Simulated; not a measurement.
# TaC (Fm-3m): free strain along [-110] against strain, fitted and tested on a withheld row

The database entry behind the starting cell differs from later determinations by our own check (0.1 to 0.3 % short, probably kX units), so it need not match the best structure at ambient conditions.

System: TaC (Fm-3m), 1 C and 1 Ta in the cell. From the study “TaC (Fm-3m) under uniaxial strain along [110]”.

Method: DFT PBEsol, scalar-relativistic, plane waves, PAW; PAW set soft_1. Settings shared by all rows: cutoff 420 eV, 16×16×16 k-mesh. Spin-orbit coupling is left out, which can matter for the heavy elements here. The runs are without spin polarisation, although the cell has an odd electron count. The PAW files were made for PBE; the program adapts parts of them to the functional of the run, but their partial waves stay those of PBE, an approximation that was not tested in this session. Only the zone centre was solved, so an instability at another wavevector cannot show here.

Stress is positive in compression; energies are extrapolated to zero smearing, and E0 is that at rest; the edges not held and the atoms are relaxed in each cell; all runs use 16×16×16 k points and Methfessel-Paxton smearing of 0.2 eV.

Computed values, one withheld:

```tsv
strain (%)	free strain along [-110] (%)
-4	1.755
-3	?
-2	0.823
-1	0.400
0	0.000
1	-0.383
2	-0.758
3	-1.128
4	-1.489
```

Choose a law, fit it, and give the withheld free strain along [-110] (strain = -3 %).

**Law.** A free edge answers a strain in proportion at first, so a cubic holds the ratio and its change. In symbols, y = c0 + c1 x + c2 x² + c3 x³, both in %, with free strain along [-110] in %.

**Fit.** Least squares on 8 rows gives c0 = -4.3039e-4, c1 = -0.39208, c2 = 0.0082855 and c3 = -8.4782e-4.

```tsv
strain (%)	computed	fit	computed − fit
-4	1.755	1.7547	0.0003
-2	0.823	0.8237	-0.0007
-1	0.400	0.4008	-0.0008
0	0.000	-0.0004	0.0004
1	-0.383	-0.3851	0.0021
2	-0.758	-0.7582	0.0002
3	-1.128	-1.1250	-0.0030
4	-1.489	-1.4904	0.0014
```

At zero strain the ratio is −c1 = 0.392, the Poisson ratio for this pair of directions.

**Prediction.** At strain = -3 % the law predicts 1.2733 %. The computed value is 1.276 %, 0.0027 above the prediction (0.2 % of it). The row lies between fitted rows, so this is an interpolation. The miss is 1.9 times the rms residual of the fit, 0.0014.

Wall times in the study that this comes from, which may hold more runs than are used here (PBEsol, TaC, 2 atoms, k-mesh 16×16×16, cutoff 420 eV), all on 4 threads of Intel Xeon at 2.50GHz (Skylake/Cascade Lake), shared host:

| run | runs | wall time |
| --- | --- | --- |
| cell relaxation | 10 | 13 to 82 s each |
| DFPT phonons | 9 | 30 s to 1.9 min each |

[Logs are printed without paths, hosts, clocks, repeated set-up lines and the standing remarks that a program may print on its own settings, such as how far it seeks lower states.]

[Hosts, paths, dates, database ids (printed as entryN), source tags and the programs' standing remarks are cut or masked in the printed files.]
